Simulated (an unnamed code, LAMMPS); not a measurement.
# How settings change the result for glassy 67P2O5-33MgO (mol %) (80 atoms)

One fixed geometry of glassy 67P2O5-33MgO (mol %) (80 atoms) is solved on a ladder of settings. A setting counts as converged where the r.m.s. difference of forces stays under 1 % of the r.m.s. force.

Program: the unnamed code. Level of theory: Kohn-Sham DFT, PBE, PAW (set soft_2), plane waves. Results are calculated unless marked as measured.

## (1) The structure

The cell holds 80 atoms: 20 P, 5 Mg and 55 O. Its edges and angles: a = 9.952 Å, b = 9.952 Å, c = 9.952 Å, α = 90.0°, β = 90.0°, γ = 90.0°. 80 atoms (20 P, 5 Mg, 55 O) placed at random at 2.73 g/cm³, melted at 4000 K for 10 ps at fixed volume with the Morse and Coulomb pair potential with partial charges (Pedone, Malavasi, Menziani, Cormack and Segre, J. Phys. Chem. B 110, 11780 (2006)). Quenched from 4000 K to 300 K at 25 K/ps and fixed volume, held 5 ps.

Before any run, some limits are plain. The quench rate of 25 K/ps is orders of magnitude faster than experiment, which tends to freeze in extra defects. The network of bonds at the start is that of the classical potential that made the cell, and needn't be the one that DFT or experiment would give. The Brillouin zone is sampled at Γ only, in a cell whose shortest periodic width is 10 Å.

## (2) The classical run that made the cell

A classical potential supplies the starting structure, since it reaches far longer times than DFT.

This step: classical MD, Morse and Coulomb pair potential with partial charges (Pedone, Malavasi, Menziani, Cormack and Segre, J. Phys. Chem. B 110, 11780 (2006)) (LAMMPS 22 Jul 2025 - Update 4).

Contents of in.lmp:

```
# melt-quench of P20Mg5O55
units metal
atom_style charge
boundary p p p
region box block 0 9.9517 0 9.9517 0 9.9517
create_box 3 box
mass 1 30.9738   # P
mass 2 24.3050   # Mg
mass 3 15.9990   # O
create_atoms 1 random 20 317138 NULL overlap 1.5 maxtry 2000
create_atoms 2 random 5 317145 NULL overlap 1.5 maxtry 2000
create_atoms 3 random 55 317152 NULL overlap 1.5 maxtry 2000
pair_style hybrid/overlay pedone 5.5 coul/long 8.0
pair_coeff * * coul/long
pair_coeff 1 3 pedone 0.831326 2.585833 1.800790 1   # P-O
pair_coeff 2 3 pedone 0.038908 2.281000 2.586153 5   # Mg-O
pair_coeff 3 3 pedone 0.042395 1.379316 3.618701 22   # O-O
set type 1 charge 3
set type 2 charge 1.2
set type 3 charge -1.2
kspace_style pppm 1.0e-4
neigh_modify delay 0 every 1 check yes
thermo_style custom step time temp pe press density
thermo_modify norm yes
timestep 0.002
thermo 100
min_style cg
minimize 1e-4 1e-4 200 2000
reset_timestep 0
velocity all create 4000 317139 mom yes dist gaussian
fix lim all nve/limit 0.05
fix lan all langevin 4000 4000 0.2 317140 zero yes
thermo 500
run 1000 post no
# [... 7 lines left out ...]
fix md all nvt temp 4000 300 0.2
run 74000 post no
unfix md
thermo 1250
fix md all nvt temp 300 300 0.2
run 2500 post no
unfix md
write_dump all custom glass.dump id type xs ys zs modify sort id
```

Command:

```
lmp -in in.lmp -log none -nocite
```

Numbers of over 12 decimals in the logs are rounded to 6 here.

What it wrote:

```text
LAMMPS (22 Jul 2025 - Update 4)
Created orthogonal box = (0 0 0) to (9.9517 9.9517 9.9517)
Created 20 atoms
Created 5 atoms
Created 55 atoms
PPPM initialization ...
  G vector (1/distance) = 0.39068159
  grid = 12 12 12
  estimated relative force accuracy = 5.4289643e-05
   Step          Time           Temp          PotEng         Press         Density
         0   0              0             -4.4998979      703530.83      2.7310257
        71   0.142          0             -20.784771      39732.829      2.7310257
Minimization stats:
  Stopping criterion = energy tolerance
[... 17 lines left out ...]
[... 1 line left out ...]
   Step          Time           Temp          PotEng         Press         Density
[... 11 lines left out ...]
     80000   160            300.56012     -21.013785      8346.9001      2.7310257
   Step          Time           Temp          PotEng         Press         Density
     80000   160            300.56012     -21.013785      8346.9001      2.7310257
     81250   162.5          294.86321     -21.015154      9650.9056      2.7310257
     82500   165            313.0955      -21.01307       27549.41       2.7310257
```

## (3) Plane-wave single point

This run is the reference for what follows, at a cutoff of 420 eV.

Contents of input.yaml:

```yaml
crystal:
  lattice:
    - [9.9517, 0.0, 0.0]
    - [0.0, 9.9517, 0.0]
    - [0.0, 0.0, 9.9517]
  atoms:
    - { symbol: P, position: [0.95942, 0.76997, 0.27849] }
    - { symbol: P, position: [0.25233, 0.99168, 0.89628] }
    - { symbol: P, position: [0.60551, 0.84707, 0.82597] }
    - { symbol: P, position: [0.836, 0.38136, 0.0528] }
    - { symbol: P, position: [0.65992, 0.13815, 0.94202] }
    - { symbol: P, position: [0.17945, 0.16335, 0.34894] }
    - { symbol: P, position: [0.90386, 0.30759, 0.35075] }
    - { symbol: P, position: [0.30434, 0.55292, 0.44411] }
    - { symbol: P, position: [0.90489, 0.7761, 0.84655] }
    - { symbol: P, position: [0.60252, 0.28572, 0.67038] }
    - { symbol: P, position: [0.24052, 0.70435, 0.18198] }
    - { symbol: P, position: [0.79585, 0.50349, 0.57035] }
    - { symbol: P, position: [0.02645, 0.12862, 0.7314] }
    - { symbol: P, position: [0.50228, 0.39827, 0.29198] }
    - { symbol: P, position: [0.38608, 0.1712, 0.11359] }
    - { symbol: P, position: [0.71306, 0.0858, 0.45969] }
    - { symbol: P, position: [0.89348, 0.98247, 0.08239] }
    - { symbol: P, position: [0.0307, 0.87121, 0.56964] }
    - { symbol: P, position: [0.47166, 0.90071, 0.27187] }
    - { symbol: P, position: [0.32341, 0.47775, 0.958] }
    - { symbol: Mg, position: [0.62087, 0.77894, 0.49765] }
    - { symbol: Mg, position: [0.58928, 0.61839, 0.06123] }
    - { symbol: Mg, position: [0.25994, 0.34094, 0.63746] }
    - { symbol: Mg, position: [0.03882, 0.48562, 0.79966] }
    - { symbol: Mg, position: [0.37258, 0.84859, 0.59651] }
    - { symbol: O, position: [0.75981, 0.95158, 0.51656] }
    - { symbol: O, position: [0.17662, 0.83392, 0.58204] }
    - { symbol: O, position: [0.96051, 0.37809, 0.96933] }
    - { symbol: O, position: [0.99659, 0.08485, 0.1067] }
    - { symbol: O, position: [0.23725, 0.47505, 0.83792] }
    - { symbol: O, position: [0.52658, 0.1615, 0.01405] }
    - { symbol: O, position: [0.1923, 0.49638, 0.51952] }
    - { symbol: O, position: [0.54435, 0.78501, 0.95131] }
    - { symbol: O, position: [0.30239, 0.09049, 0.99356] }
    - { symbol: O, position: [0.24326, 0.61304, 0.3141] }
    - { symbol: O, position: [0.59101, 0.80832, 0.26339] }
    - { symbol: O, position: [0.7447, 0.27036, 0.00228] }
    - { symbol: O, position: [0.75621, 0.04496, 0.04423] }
    - { symbol: O, position: [0.42942, 0.02822, 0.19513] }
    - { symbol: O, position: [0.46696, 0.26882, 0.22097] }
    - { symbol: O, position: [0.75334, 0.777, 0.83432] }
    - { symbol: O, position: [0.12708, 0.02432, 0.35773] }
    - { symbol: O, position: [0.63539, 0.22813, 0.80963] }
    - { symbol: O, position: [0.35135, 0.80297, 0.20548] }
    - { symbol: O, position: [0.10063, 0.76294, 0.20472] }
    - { symbol: O, position: [0.13072, 0.05046, 0.81882] }
    - { symbol: O, position: [0.88616, 0.88473, 0.20187] }
    - { symbol: O, position: [0.72378, 0.62167, 0.51614] }
    - { symbol: O, position: [0.02209, 0.02854, 0.61156] }
    - { symbol: O, position: [0.75522, 0.50527, 0.05642] }
    - { symbol: O, position: [0.46077, 0.33682, 0.65158] }
    - { symbol: O, position: [0.91246, 0.63112, 0.26346] }
    - { symbol: O, position: [0.25211, 0.19034, 0.21526] }
    - { symbol: O, position: [0.44379, 0.90806, 0.42164] }
    - { symbol: O, position: [0.64229, 0.17115, 0.57036] }
    - { symbol: O, position: [0.32609, 0.33987, 0.02628] }
    - { symbol: O, position: [0.89037, 0.12354, 0.7958] }
    - { symbol: O, position: [0.39124, 0.43853, 0.39168] }
    - { symbol: O, position: [0.89772, 0.53953, 0.67707] }
    - { symbol: O, position: [0.63849, 0.06462, 0.3319] }
    - { symbol: O, position: [0.35299, 0.96813, 0.78439] }
    - { symbol: O, position: [0.05581, 0.26643, 0.35464] }
    - { symbol: O, position: [0.27059, 0.59586, 0.06907] }
    - { symbol: O, position: [0.87027, 0.34079, 0.20399] }
    - { symbol: O, position: [0.46324, 0.51972, 0.92639] }
    - { symbol: O, position: [0.87245, 0.41474, 0.45902] }
    - { symbol: O, position: [0.96137, 0.8216, 0.70346] }
    - { symbol: O, position: [0.6356, 0.00167, 0.85683] }
    - { symbol: O, position: [0.21594, 0.86318, 0.96593] }
    - { symbol: O, position: [0.38549, 0.65642, 0.5113] }
    - { symbol: O, position: [0.25678, 0.19036, 0.47493] }
    - { symbol: O, position: [0.92376, 0.89267, 0.95354] }
    - { symbol: O, position: [0.70236, 0.40231, 0.63862] }
    - { symbol: O, position: [0.98367, 0.81269, 0.43256] }
    - { symbol: O, position: [0.55767, 0.82082, 0.68891] }
    - { symbol: O, position: [0.98536, 0.66406, 0.90317] }
    - { symbol: O, position: [0.8361, 0.17968, 0.41011] }
    - { symbol: O, position: [0.62895, 0.36685, 0.37054] }
    - { symbol: O, position: [0.50991, 0.51445, 0.20158] }
    - { symbol: O, position: [0.07316, 0.26527, 0.69132] }
kpoints:
  mp_grid: { grid: [1, 1, 1] }
hamiltonian:
  xc: pbe
scf:
  occupations: { method: fermi_dirac, width: 0.05 }
output:
  forces: true
  stress: true
  populations: true
  dos:
    method: { smearing: { sigma: 0.08 } }
    de: 0.1
    projected: { site_lists: { Mg: [Mg], O: [O], P: [P] } }
  eigenvalues: true
  write_density: true
  write_potential: true
  volumetric_format: npy
  elf: true
```

Command:

```
dft run input.yaml --threads 4 --pin off --max-ram 8192MiB --backend cpu --events-out ev --progress --plain --runs-dir out
```

What it wrote:

```text
Engine: dft, aarch64-unknown-linux-gnu
Pseudopotentials: kind: paw
Pseudopotential: P, paw, valence charge 5, recommended cutoff 420 eV (normal), P.paw
Pseudopotential: Mg, paw, valence charge 10, recommended cutoff 420 eV (normal), Mg.paw
Pseudopotential: O, paw, valence charge 6, recommended cutoff 420 eV (normal), O.paw
Functional definition: PBE
  parameter kappa = 0.804
  parameter beta = 0.066725
  exchange = pbe_x(kappa = kappa, mu = beta*pi^2/3)
  correlation = pbe_c(beta = beta)
Crystal: 80 atoms, lattice volume = 985.580 Å³
Basis set: ecut = 420 eV, 19309 PW (Γ), exchange–correlation on 144×144×144 points (8 copies of the dense FFT grid, shifted against one another)
Bands: 320, of which v1, the nominal top of the filled ones, is band 240 counted from 1 (239 counted from 0)
Symmetry: 1 space group operations
Space group: P1 (ITA 1), of the structure as read, at distance tolerance 1.0e-4 Å
k-points: 1
Non-local potential: P, projectors of the file, l = 0: 2, l = 1: 2, l = 2: 2
Non-local potential: Mg, projectors of the file, l = 0: 3, l = 1: 2, l = 2: 1
Non-local potential: O, projectors of the file, l = 0: 2, l = 1: 2, l = 2: 1
PAW form: soft (Blöchl's): semilocal exchange-correlation on the pseudo side does not see the compensation charge
PAW one-centre angular grid: P, 110 points (default); XC on 64 Gauss nodes
PAW one-centre angular grid: Mg, 110 points (default); XC on 64 Gauss nodes
PAW one-centre angular grid: O, 110 points (default); XC on 64 Gauss nodes
Initial density: superposition of atomic densities (neutral atoms: chi_scale 0, normalization atom), corrected by the library's trained network
Initial wavefunctions: pseudopotential atomic-orbital guess
Functional: x = pbe(κ = 0.804, μ = 0.219515), c = pbe(β = 0.066725)
SCF iter   1: F=—  HF=-55961.155521 eV  |F-HF|=—  |Δ(HF+E_count)|=         —  Δρ=4.93e-3  dr2=3.14e-1  ethr=1.77e-3  ⟨swp⟩=7.0  Hψ=1662  notcnv=0  defer=60
preconditioner: auto → Resta (q_TF=auto, 2.420 Å⁻¹)  ε∞=3.2  [insulator: Δε(μ)=2.391 eV  Ē_g=16.668 eV  σ=0.050 eV  W_gap=1.00  n_scr=250 (ndim 8)  ℏωp=24.8 eV  f_vac=0.149  D(μ)=0.00/eV (n_scr^D=0)  ε∞_Penn≈3.2]
SCF iter   2: F=—  HF=-55961.093151 eV  |F-HF|=—  |Δ(HF+E_count)|=   6.24e-2  Δρ=2.52e-3  dr2=6.49e-2  ethr=6.54e-5  ⟨swp⟩=3.0  Hψ=589  notcnv=0  defer=75
SCF iter   3: F=—  HF=-55961.083111 eV  |F-HF|=—  |Δ(HF+E_count)|=   1.00e-2  Δρ=1.05e-3  dr2=1.90e-2  ethr=1.35e-5  ⟨swp⟩=3.0  Hψ=423  notcnv=0  defer=75
SCF iter   4: F=—  HF=-55961.078823 eV  |F-HF|=—  |Δ(HF+E_count)|=   4.29e-3  Δρ=4.30e-4  dr2=1.86e-3  ethr=3.97e-6  ⟨swp⟩=3.0  Hψ=488  notcnv=0  defer=75
SCF iter   5: F=—  HF=-55961.078696 eV  |F-HF|=—  |Δ(HF+E_count)|=   1.27e-4  Δρ=2.09e-4  dr2=3.62e-4  ethr=3.88e-7  ⟨swp⟩=3.0  Hψ=539  notcnv=0  defer=75
SCF iter   6: F=—  HF=-55961.078693 eV  |F-HF|=—  |Δ(HF+E_count)|=   3.00e-6  Δρ=6.36e-5  dr2=3.06e-5  ethr=7.54e-8  ⟨swp⟩=3.0  Hψ=451  notcnv=0  defer=75
SCF iter   7: F=—  HF=-55961.080059 eV  |F-HF|=—  |Δ(HF+E_count)|=   1.37e-3  Δρ=3.18e-5  dr2=8.44e-6  ethr=6.37e-9  ⟨swp⟩=3.0  Hψ=510  notcnv=0  defer=75
SCF iter   8: F=—  HF=-55961.080060 eV  |F-HF|=—  |Δ(HF+E_count)|=   1.31e-6  Δρ=9.53e-6  dr2=8.58e-7  ethr=1.76e-9  ⟨swp⟩=2.0  Hψ=430  notcnv=0  defer=75
SCF iter   9: F=—  HF=-55961.080061 eV  |F-HF|=—  |Δ(HF+E_count)|=   6.20e-7  Δρ=3.91e-6  dr2=1.47e-7  ethr=1.79e-10  ⟨swp⟩=3.0  Hψ=520  notcnv=0  defer=75
SCF iter  10: F=-55961.080061 eV  HF=-55961.080061 eV  |F-HF|=6.03e-9  |Δ(HF+E_count)|=   1.08e-7  Δρ=2.14e-6  dr2=3.91e-8  ethr=2.08e-11  ⟨swp⟩=25.0  Hψ=3243  notcnv=0
SCF 1 converged in 10 iterations: F = -55961.080061 eV  dr2 = 3.91e-8
  greatest PAW one-centre occupation: 1.000 electrons in one spin orbital (limit 2), on the Mg atom at site 24 (counted from 0), in its partial waves of l = 0
SCF converged after 10 iterations
Free energy (F): -55961.080061 eV
Harris-Foulkes:  -55961.080061 eV  (|F-HF|=6.03e-9)
Internal energy: -55961.080061 eV  (E = F + TS)
E sigma→0 (E₀):  -55961.080061 eV
Entropy (-TS):   -0.000000 eV (-0.000 meV/atom)
Fermi energy:    5.810861 eV
--- Per-component energies (eV) ---
  E_band       = -3746.508121
  E_kinetic    = 11756.845824
  E_local      = -37116.241295  (includes V_loc(G=0)·N_el)
  E_nonlocal   = 3726.893986
  E_hartree    = 13415.951005
  E_xc         = -5474.207365
  E_vxc        = -6635.586594  (∫ρ·V_xc dr)
  E_paw        = -21586.772554  (= ΣΔE_a)
  E_vpaw       = -2310.461068  (= ΣTr[D̂ρ^β])
  E_aug_tail   = 0.139761  (compensation charges beyond the density's cutoff)
  E_ewald      = -20683.689423
  E_smearing   = -0.000000  (= −TS)
  E_closure    = 0.000000  (closes the sum)
  Σ components = -55961.080061   (vs F -55961.080061, Δ=0.00e0)
--- Forces (eV/Å), atoms counted from 1 ---
  atom   1  P      0.63393922    -2.30151334    -0.14806701
  atom   2  P      0.52681054    -5.97259312    -2.21834498
  atom   3  P     -0.11076595     0.97683769     5.23137026
  atom   4  P      0.92639439     0.89216898    -2.28868584
  atom   5  P      1.48415829     0.54284161     1.90631388
  atom   6  P      0.70321043    -3.44879409     2.00566817
  atom   7  P      0.40866966    -1.89845476     0.10493354
  atom   8  P      0.40281606     1.52550248    -0.62912314
  atom   9  P      2.56305379     0.92667073     1.29147266
  atom  10  P     -2.02930137     0.08222092    -0.84518501
  atom  11  P      1.54381248    -2.96354333     0.10604813
  atom  12  P      1.78976546     1.13735501     0.23442483
  atom  13  P     -2.88193672    -0.72401717     2.77887255
  atom  14  P      5.09134746    -0.01382038     0.95923600
[...]
atom  79  O     -0.21395739     1.96054909    -1.39712051
  atom  80  O      1.51581484     1.98886825    -0.42027773
  max |Σ_I F_I| component: 5.07e-5 eV/Å
--- Stress (GPa, compression-positive) ---
        6.747942       2.848374      -0.042413
        2.848375       2.429167      -1.252918
       -0.042423      -1.252918       1.215264
  P = ⅓ Tr σ = 3.4641 GPa (34.641 kbar)
--- Band table (eV) ---
  k-point 0: bands = ["-70.4937", "-70.0680", "-69.9167", "-69.6479", [... 304 levels ...], "14.1900", "14.2313", "14.3235", "14.3402", "14.4068", "14.4155", "14.4536", "14.5426", "14.5913", "14.6103", "14.6460", "14.7918"]
--- Löwdin populations: 80 sites ---
  site symbol       q [e]
     0      P      2.7741
     1      P      2.7684
     2      P      2.7788
[...]
79      O      6.9521
  spilling = 0.016657 (of n_electrons = 480.000000)
```

Wall time 18 s (4 threads of Arm Neoverse V1, shared host); peak memory 1.2 GiB.

In the SCF lines HF is the Harris–Foulkes energy and dr2 the Hartree energy of the density residual, in eV; the loop may stop once dr2 is under the threshold and the program's other checks hold. Hψ counts applications of the Hamiltonian.

Read from the output:

```
free energy                                      : -55961.0801 eV
free energy per atom                             : -699.5135 eV/atom
SCF cycles                                       : 10
pressure                                         : 3.464 GPa
r.m.s. force component                           : 1.541 eV/Å
longest force                                    : 6.482 eV/Å
Fermi energy                                     : 5.811 eV
gap (highest filled to lowest empty level) : 1.863 eV
spilling of the projection                       : 0.01666
```

The r.m.s. force component of 1.5 eV/Å and the pressure of 3.5 GPa set the scale for the differences below.

## (4) Functional r2SCAN (500 eV)

The meta-GGA r2SCAN uses the kinetic energy density as well as the density and its gradient. Besides, the cutoff goes from 420 to 500 eV.

This step: Kohn-Sham DFT, r2SCAN, PAW (set soft_2), plane waves (unnamed code).

input.yaml, the sections that differ from step 3:

```yaml
hamiltonian:
  xc: r2scan
output:
  forces: true
  stress: true
  populations: true
  dos:
    method: { smearing: { sigma: 0.15 } }
    de: 0.1
    projected: { site_lists: { Mg: [Mg], O: [O], P: [P] } }
  eigenvalues: true
# crystal, kpoints, scf: as in step 3
```

What it wrote:

```text
[...]
Crystal: 80 atoms, lattice volume = 985.580 Å³
Basis set: ecut = 500 eV, 25173 PW (Γ), exchange–correlation on 300×300×300 points (64 copies of the dense FFT grid, shifted against one another)
Bands: 320, of which v1, the nominal top of the filled ones, is band 240 counted from 1 (239 counted from 0)
Symmetry: 1 space group operations
[...]
k-points: 1
[...]
SCF iter   1: F=—  HF=-56114.533335 eV  |F-HF|=—  |Δ(HF+E_count)|=         —  Δρ=1.09e-2  dr2=1.37e0  dr2_τ=8.15e0  ethr=1.77e-3  ⟨swp⟩=7.0  Hψ=1662  notcnv=0  defer=56
[...]
SCF iter   9: F=—  HF=-56116.135215 eV  |F-HF|=—  |Δ(HF+E_count)|=   6.88e-7  Δρ=4.59e-6  dr2=1.97e-7  dr2_τ=2.36e-8  ethr=2.73e-10  ⟨swp⟩=2.0  Hψ=465  notcnv=0  defer=75
SCF iter  10: F=-56116.135215 eV  HF=-56116.135215 eV  |F-HF|=4.12e-9  |Δ(HF+E_count)|=   8.11e-8  Δρ=2.19e-6  dr2=4.15e-8  dr2_τ=5.56e-9  ethr=2.08e-11  ⟨swp⟩=18.0  Hψ=2146  notcnv=0
SCF 1 converged in 10 iterations: F = -56116.135215 eV  dr2 = 4.15e-8
[...]
SCF converged after 10 iterations
Free energy (F): -56116.135215 eV
[...]
Internal energy: -56116.135215 eV  (E = F + TS)
E sigma→0 (E₀):  -56116.135215 eV
Fermi energy:    5.739343 eV
[...]
Σ components = -56116.135215   (vs F -56116.135215, Δ=0.00e0)
--- Forces (eV/Å), atoms counted from 1 ---
  atom   1  P      0.71302957    -2.54180870    -0.27995360
  atom   2  P      0.64673731    -6.11880941    -2.19848818
  atom   3  P     -0.09627625     0.90938669     5.31004298
  atom   4  P      0.84603883     0.89110884    -2.44328259
[...]
atom  80  O      1.37139870     1.41345704    -0.24972374
  max |Σ_I F_I| component: 7.36e-5 eV/Å
--- Stress (GPa, compression-positive) ---
        0.851809       3.097901      -0.144805
        3.097900      -3.787117      -1.358386
       -0.144803      -1.358388      -5.135511
  P = ⅓ Tr σ = -2.6903 GPa (-26.903 kbar)
--- Band table (eV) ---
[...]
--- Löwdin populations: 80 sites ---
  site symbol       q [e]
     0      P      2.7005
     1      P      2.6990
     2      P      2.7060
[...]
79      O      6.9783
  spilling = 0.016521 (of n_electrons = 480.000000)
```

It took 43 s on 4 threads; peak memory 2.5 GiB.

Forces differ from the reference by 237 meV/Å r.m.s., 15 % of their size; the pressure by -6.2 GPa and the gap by +0.64 eV. It took 43 s and 10 cycles; the reference's time can't be set against it, since the two runs asked for unlike analyses.

(Part 1 of 3 ends here.)

[Logs are printed without paths, hosts, clocks, repeated set-up lines and the standing remarks that a program may print on its own settings, such as how far it seeks lower states.]

[Hosts, paths, dates, database ids (printed as entryN), source tags and the programs' standing remarks are cut or masked in the printed files.]
